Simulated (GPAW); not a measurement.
Two runs on KCl (Sylvite).

The structure is cubic, space group Fm-3m (No. 225). Conventional cell: a = 6.293 Å, b = 6.293 Å, c = 6.293 Å, α = 90.00°, β = 90.00°, γ = 90.00°. Nearest to K lie 6 Cl at 3.15 Å. Cl has 6 K at 3.15 Å nearest. Farther neighbours and most contacts between anions are not listed.

```xyz
2
Lattice="0.0000 3.1465 3.1465 3.1465 0.0000 3.1465 3.1465 3.1465 0.0000" Properties=species:S:1:pos:R:3 pbc="T T T"
K     0.0000    0.0000    0.0000
Cl    3.1465    3.1465    3.1465
```

The cell and positions come from the Crystallography Open Database and are kept as given unless a step says otherwise.

The first (GPAW, G0W0 on PBE, PAW, 4×4×4 mesh, 259 bands, screening to 150 eV, Godby-Needs plasmon pole) moved the gap on the mesh from 5.19 eV to 8.00 eV.

Question: What gap does the second give (GPAW, G0W0 on PBE, PAW, 4×4×4 mesh, 259 bands, screening to 150 eV, multipole)?

7.94 eV, that is −0.06 eV from the first. These two treatments agree here; that need not hold for other pole counts or grids.

These stock PAW sets were not made for GW.

In the G0W0 run levels were corrected at 1 k point alone, so a gap called «on the mesh» is the least over those, and an edge elsewhere would be missed.

Measured cost of this study's runs, whether or not they are used above (GPAW, PBE, KCl, 2 atoms, k-mesh 4×4×4, cutoff 450 eV), all on 4 MPI ranks of Intel Xeon Platinum 8259CL at 2.50GHz (Skylake/Cascade Lake), shared host:

| run | bands | screening cutoff | frequencies | wall time |
| --- | --- | --- | --- | --- |
| states at fixed density | 269 | – | – | 20 s |
| G0W0 | 259 | 150 eV | plasmon pole | 2.6 min |
| G0W0 | 259 | 150 eV | – | 4.9 min |

Each time is that of one step. Some steps read the files of earlier runs, which need not all be listed here.

[Paths, hosts, dates, memory and timing lines, banners, echoed tables and standing remarks are left out of the program output.]

[Logs are printed without paths, hosts, clocks, repeated set-up lines and the standing remarks that a program may print on its own settings, such as how far it seeks lower states.]

[Runs of the session that timed out or met a known fault of the program may be left out.]

[Hosts, paths, dates, database ids (printed as entryN), source tags and the programs' standing remarks are cut or masked in the printed files.]
